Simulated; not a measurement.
# Ir (Fm-3m) as a conductor: channels at the Fermi level

Aim: how many channels does Ir (Fm-3m) offer at the Fermi level, and how does that depend on direction?

Method: plane-wave DFT, PBE, fully relativistic PAW files, spin-orbit coupling; ballistic transport by layer matching (Landauer), zero bias.

Most raw output is cut from this account.

## Step 1: The structure

It takes space group Fm-3m (No. 225, cubic). The conventional cell has a = 3.831 Å, b = 3.831 Å, c = 3.831 Å, α = 90.00°, β = 90.00°, γ = 90.00°. Ir has 12 Ir at 2.71 Å nearest.

As a file:

```cif
data_structure
_symmetry_space_group_name_H-M 'Fm-3m'
_symmetry_Int_Tables_number 225
_cell_length_a 3.8312
_cell_length_b 3.8312
_cell_length_c 3.8312
_cell_angle_alpha 90.000
_cell_angle_beta 90.000
_cell_angle_gamma 90.000
_cell_volume 56.23
loop_
_atom_site_label
_atom_site_type_symbol
_atom_site_symmetry_multiplicity
_atom_site_Wyckoff_symbol
_atom_site_fract_x
_atom_site_fract_y
_atom_site_fract_z
_atom_site_occupancy
Ir1 Ir 4 a 0.00000 0.00000 0.00000 1
```

## Step 2: Ground state

A single point of the primitive cell comes first: the pressure and the density of states show where the cell and the Fermi level stand.

The input, input.yaml:

```yaml
crystal:
  lattice:
    - [0.0, 1.9156, 1.9156]
    - [1.9156, 0.0, 1.9156]
    - [1.9156, 1.9156, 0.0]
  atoms:
    - { symbol: Ir, position: [0.0, 0.0, 0.0] }
hamiltonian:
  xc: pbe
  pseudopotentials: { kind: paw_fr }
scf:
  occupations: { method: fermi_dirac, width: 0.1 }
magnetization:
  noncollinear: true
  spin_orbit: true
kpoints:
  mp_grid: { grid: [18, 18, 18] }
output:
  dos: { projected: false, e_range: [-8, 6], de: 0.05 }
  forces: true
  stress: true
```

The run is started by

```
$ dft run input.yaml --threads 2 --pin off --max-ram 4096MiB --backend cpu --events-out ev --progress --plain --runs-dir out
```

It took 1.9 s on 2 threads of AMD EPYC 9R45, shared host; peak memory 0.48 GiB.

Numbers from this step:

* free energy: -11967.1754 eV
* energy at zero smearing: -11967.1600 eV
* Fermi energy: 26.13 eV
* pressure: 12.42 GPa

The density of states has structure finer than the step of the table below, so its rows give means over 0.25 eV, whole bins alone (the curve runs from -8 to 6 eV). Peaks (eV: height): -5.600: 1.32, -4.550: 1.61, -4.000: 1.94, -3.600: 1.73, -2.800: 1.48, -1.700: 1.51, 0.650: 1.59.

Cut short of the highest computed levels, where the bands run out. Density of states against energy, zero at the Fermi level; means over each step:

```
energy (eV)  density of states (states/eV a cell)
      -7.75                                 0.777
      -7.50                                 0.989
      -7.25                                  1.23
      -7.00                                  1.27
      -6.75                                  1.17
      -6.50                                  1.15
      -6.25                                 0.992
      -6.00                                 0.697
      -5.75                                  1.03
      -5.50                                  1.18
      -5.25                                  1.12
      -5.00                                  1.12
      -4.75                                  1.40
      -4.50                                  1.48
      -4.25                                  1.48
      -4.00                                  1.79
      -3.75                                  1.18
      -3.50                                 0.901
      -3.25                                 0.656
      -3.00                                  1.15
      -2.75                                  1.27
      -2.50                                 0.984
      -2.25                                 0.857
      -2.00                                  1.09
      -1.75                                  1.33
      -1.50                                  1.09
      -1.25                                 0.818
      -1.00                                 0.892
      -0.75                                 0.864
      -0.50                                 0.851
      -0.25                                 0.836
       0.00                                 0.914
       0.25                                  1.06
       0.50                                  1.35
       0.75                                  1.49
       1.00                                  1.02
       1.25                                 0.749
       1.50                                 0.464
       1.75                                 0.291
       2.00                                 0.284
       2.25                                 0.284
       2.50                                 0.286
       2.75                                 0.286
       3.00                                 0.285
       3.25                                 0.283
       3.50                                 0.280
       3.75                                 0.278
       4.00                                 0.277
       4.25                                 0.272
       4.50                                 0.267
       4.75                                 0.260
       5.00                                 0.253
       5.25                                 0.244
       5.50                                 0.235
       5.75                                 0.231
```

The pressure of 12 GPa shows that this functional would expand the cell, by an amount that the stiffness sets; the lattice is kept as given.

## Step 3: Current along the normal of (100)

The cell is set up so that its first two vectors span the (100) plane. A perfect crystal passes every channel, so the count of right-moving states at the Fermi level is the result. The mesh across the current, 26×26, is finer than the density's, because channels open and close sharply across the zone. Energies from -0.27 to 0.27 eV in steps of 0.036 eV cover the slope of the Fermi function at 300 K, so the program can form a conductance.

System of this step: Ir. It takes space group Fm-3m (No. 225, cubic). The conventional cell has a = 3.831 Å, b = 3.831 Å, c = 3.831 Å, α = 90.00°, β = 90.00°, γ = 90.00°. Nearest to Ir lie 12 Ir at 2.71 Å. built on the (1 0 0) plane.

input.yaml, the sections that differ from step 2:

```yaml
crystal:
  lattice:
    - [2.7090675001, 0.0, 0.0]
    - [0.0, 2.7090675001, 0.0]
    - [0.0, 0.0, 3.8312]
  atoms:
    - { symbol: Ir, position: [0.0, 0.0, 0.0] }
    - { symbol: Ir, position: [0.5, 0.5, 0.5] }
kpoints:
  mp_grid: { grid: [15, 15, 10] }
output:
  transmission:
    leads: [[0, 0]]
    kmesh: [26, 26]
    e_range: [-0.27, 0.27]
    de: 0.036
# hamiltonian, scf, magnetization: as in step 2
```

Run time: 2.5 min. Hardware: 2 threads; peak memory 0.68 GiB.

Numbers from this step:

```
free energy                                : -23934.3530 eV
energy at zero smearing                    : -23934.3239 eV
Fermi energy                               : 26.11 eV
cell area                                  : 7.339 Å²
ballistic conductance of the lead          : 1.94e15 S/m²
estimated errors of the lead's conductance : 0, 6.9, 0.2 % (band edges, k-mesh, distance from neutral)
lead conductance per cell                  : 1.841 G₀
```

Both spins together. The open channels, zone mean, lead by energy, zero at the Fermi level:

```
energy (eV)  open channels, zone mean, lead
     -0.270                            3.37
     -0.234                            3.43
     -0.198                            3.50
     -0.162                            3.50
     -0.126                            3.57
     -0.090                            3.56
     -0.054                            3.61
     -0.018                            3.68
      0.018                            3.66
      0.054                            3.82
      0.090                            3.87
      0.126                            3.82
      0.162                            3.80
      0.198                            3.87
      0.234                            3.86
      0.270                            3.95
```

Open channels over k1 and k2. At -0.0180 eV from the Fermi level (the log's summary may quote the solved energy on the other side of it), spin spinor.

Ten even steps from '_' (0.00) to '@' (8.00):
```
@@@@##++++::__::::++++++++++++++++++::::__::++++##@@
++##++++::__::::::::++++++++++++++::::::::__::++++##
++++++::__##########::++++++++++::##########__::++++
++++::__::::::::::::::::::++::::::::::::::::::__::++
++::__##::::::::::::####++++++####::::::::::::##__::
____::##::::::++++++++++++++++++++++++++::::::##::__
__::::##::::++++++++++++++++++++++++++++++::::##::::
++::::##::::++++++++++++++++++++++++++++++::::##::::
++++::##::::++++++++++++++##++++++++++++++::::##::++
++++++::::##++++++++++##########++++++++++##::::++++
++++++++::##++++++++##############++++++++##::++++++
++++++++::++++++++++####@@@@@@####++++++++++::++++++
++++++++++++++++++######@@@@@@######++++++++++++++++
++++++++::++++++++++####@@@@@@####++++++++++::++++++
++++++++::##++++++++##############++++++++##::++++++
++++++::::##++++++++++##########++++++++++##::::++++
++++::##::::++++++++++++++##++++++++++++++::::##::++
++::::##::::++++++++++++++++++++++++++++++::::##::::
__::::##::::++++++++++++++++++++++++++++++::::##::::
____::##::::::++++++++++++++++++++++++++::::::##::__
++::__##::::::::::::####++++++####::::::::::::##__::
++++::__::::::::::::::::::++::::::::::::::::::__::++
++++++::__##########::++++++++++::##########__::++++
++##++++::__::::::::++++++++++++++::::::::__::++++##
@@@@##++++::__::::++++++++++++++++++::::__::++++##@@
@@@@++++++++____++++++++++++++++++++++____++++++++@@
```
Columns: k1 (b1) from -0.5 to 0.462; rows upwards: k2 (b2) from -0.5 to 0.462.

Spin spinor, k parallel (0, 0); listed up to 1.5 Å⁻¹. Table of Im kz of the slowest decaying states by energy, zero at the Fermi level:

```
energy (eV)  decay 1 (Å⁻¹)  decay 2 (Å⁻¹)
     -0.270          0.392          0.680
     -0.234          0.400          0.682
     -0.198          0.407          0.684
     -0.162          0.414          0.686
     -0.126          0.421          0.687
     -0.090          0.428          0.689
     -0.054          0.435          0.691
     -0.018          0.442          0.693
      0.018          0.448          0.695
      0.054          0.454          0.696
      0.090          0.460          0.698
      0.126          0.466          0.700
      0.162          0.472          0.701
      0.198          0.478          0.703
      0.234          0.484          0.705
      0.270          0.490          0.706
```

Slowest decay crystal 0 over k1 and k2. At -0.0180 eV from the Fermi level (the log's summary may quote the solved energy on the other side of it), spin spinor.

Ten even steps from '0' (0.0000) to '9' (0.0645):
```
00000030000000000000300000
00000200000000000000020000
00002000000000000000002000
00020000000000000000000200
00200000000000000000000020
93000000000000000000000003
50000000000000000000000000
00000000000000000000000000
00000000000000000000000000
00000000000000000000000000
00000000000000000000000000
00000000000000000000000000
00000000000000000000000000
00000000000000000000000000
00000000000000000000000000
00000000000000000000000000
00000000000000000000000000
00000000000000000000000000
50000000000000000000000000
93000000000000000000000003
00200000000000000000000020
00020000000000000000000200
00002000000000000000002000
00000200000000000000020000
00000030000000000000300000
00000095000000000005900000
```
Columns: k1 (b1) from -0.5 to 0.462; rows upwards: k2 (b2) from -0.5 to 0.462.

The program's largest error estimate for it is 6.9 %, from the k-mesh.

By hand: G/A = G0 N/A = 7.748×10⁻⁵ S × 1.841 / 7.339×10⁻²⁰ m² = 1.94×10¹⁵ S/m², with N the thermal mean of the channels per spin.

## Step 4: Current along the normal of (110)

The cell is set up so that its first two vectors span the (110) plane. A perfect crystal passes every channel, so the count of right-moving states at the Fermi level is the result.

This run holds the same structure in another cell (b 2.709 → 3.831 Å, c 3.831 → 2.709 Å).

input.yaml, the sections that differ from step 3:

```yaml
crystal:
  lattice:
    - [2.7090675001, 0.0, 0.0]
    - [0.0, 3.8312, 0.0]
    - [0.0, 0.0, 2.7090675001]
  atoms:
    - { symbol: Ir, position: [0.0, 0.0, 0.0] }
    - { symbol: Ir, position: [0.5, 0.5, 0.5] }
kpoints:
  mp_grid: { grid: [15, 10, 15] }
output:
  transmission:
    leads: [[0, 0]]
    kmesh: [26, 20]
    e_range: [-0.27, 0.27]
    de: 0.036
# hamiltonian, scf, magnetization: as in step 3
```

Elapsed: 5 min, on 2 threads; peak memory 0.68 GiB.

Numbers from this step:

| Item | Value |
| --- | --- |
| cell area | 10.38 Å² |
| ballistic conductance of the lead | 1.97e15 S/m² |
| estimated errors of the lead's conductance | 0, 4.6, 0.2 % (band edges, k-mesh, distance from neutral) |
| lead conductance per cell | 2.634 G₀ |

Both spins together. Table of open channels, zone mean, lead by energy, zero at the Fermi level:

```
energy (eV)  open channels, zone mean, lead
     -0.270                            4.88
     -0.234                            4.89
     -0.198                            4.98
     -0.162                            4.99
     -0.126                            5.02
     -0.090                            5.14
     -0.054                            5.13
     -0.018                            5.25
      0.018                            5.35
      0.054                            5.32
      0.090                            5.25
      0.126                            5.21
      0.162                            5.21
      0.198                            5.41
      0.234                            5.45
      0.270                            5.65
```

Open channels over k1 and k2. At -0.0180 eV from the Fermi level (the log's summary may quote the solved energy on the other side of it), spin spinor.

Ten even steps from '0' (0.0) to '9' (12.0):
```
00066555535555555355556600
00035555665555555665555300
00015566666555556666655100
00111366666655566666631110
01111333333365633333331111
66511333333555553333331156
66651333336555556333331566
66661333335566655333331666
99665333335566655333335669
99966633355566655533366699
99665333335566655333335669
66661333335566655333331666
66651333336555556333331566
66511333333555553333331156
01111333333365633333331111
00111366666655566666631110
00015566666555556666655100
00035555665555555665555300
00066555535555555355556600
00066663333366633333666600
```
Columns: k1 (b1) from -0.5 to 0.462; rows upwards: k2 (b2) from -0.5 to 0.45.

Spin spinor, k parallel (0, 0); listed up to 1.5 Å⁻¹. The Im kz of the slowest decaying states by energy, zero at the Fermi level:

```
energy (eV)  decay 1 (Å⁻¹)  decay 2 (Å⁻¹)  decay 3 (Å⁻¹)  decay 4 (Å⁻¹)
     -0.270          0.442          0.491          0.679           1.05
     -0.234          0.450          0.491          0.681           1.05
     -0.198          0.457          0.491          0.683           1.05
     -0.162          0.464          0.491          0.685           1.05
     -0.126          0.471          0.490          0.687           1.06
     -0.090          0.477          0.490          0.689           1.06
     -0.054          0.484          0.490          0.691           1.06
     -0.018          0.490          0.490          0.693           1.06
      0.018          0.490          0.496          0.694           1.07
      0.054          0.490          0.502          0.696           1.07
      0.090          0.490          0.508          0.697           1.07
      0.126          0.490          0.513          0.699           1.07
      0.162          0.490          0.519          0.700           1.07
      0.198          0.490          0.524          0.702           1.08
      0.234          0.489          0.529          0.703           1.08
      0.270          0.489          0.534          0.704           1.08
```

Slowest decay crystal 0 over k1 and k2. At -0.0180 eV from the Fermi level (the log's summary may quote the solved energy on the other side of it), spin spinor.

Ten even steps from '_' (0.000) to '@' (0.209):
```
****%%__________________________________________%%**
##****__________________________________________****
##**==__________________________________________==**
**==______________________________________________==
::__________________________________________________
____________________________________________________
____________________________________________________
____________________________________________________
____________________________________________________
____________________________________________________
____________________________________________________
____________________________________________________
____________________________________________________
____________________________________________________
::__________________________________________________
**==______________________________________________==
##**==__________________________________________==**
##****__________________________________________****
****%%__________________________________________%%**
++**@@__________________________________________@@**
```
Columns: k1 (b1) from -0.5 to 0.462; rows upwards: k2 (b2) from -0.5 to 0.45.

The ballistic conductance of the lead is 2.0e15 S/m², 1.2 % over the 1.9e15 S/m² of the last finished run, within the error estimates, leads' steps apart, of 6.9 and 4.6 %.

[end of part 1 of 2]

[Logs are printed without paths, hosts, clocks, repeated set-up lines and the standing remarks that a program may print on its own settings, such as how far it seeks lower states.]

[Hosts, paths, dates, database ids (printed as entryN), source tags and the programs' standing remarks are cut or masked in the printed files.]
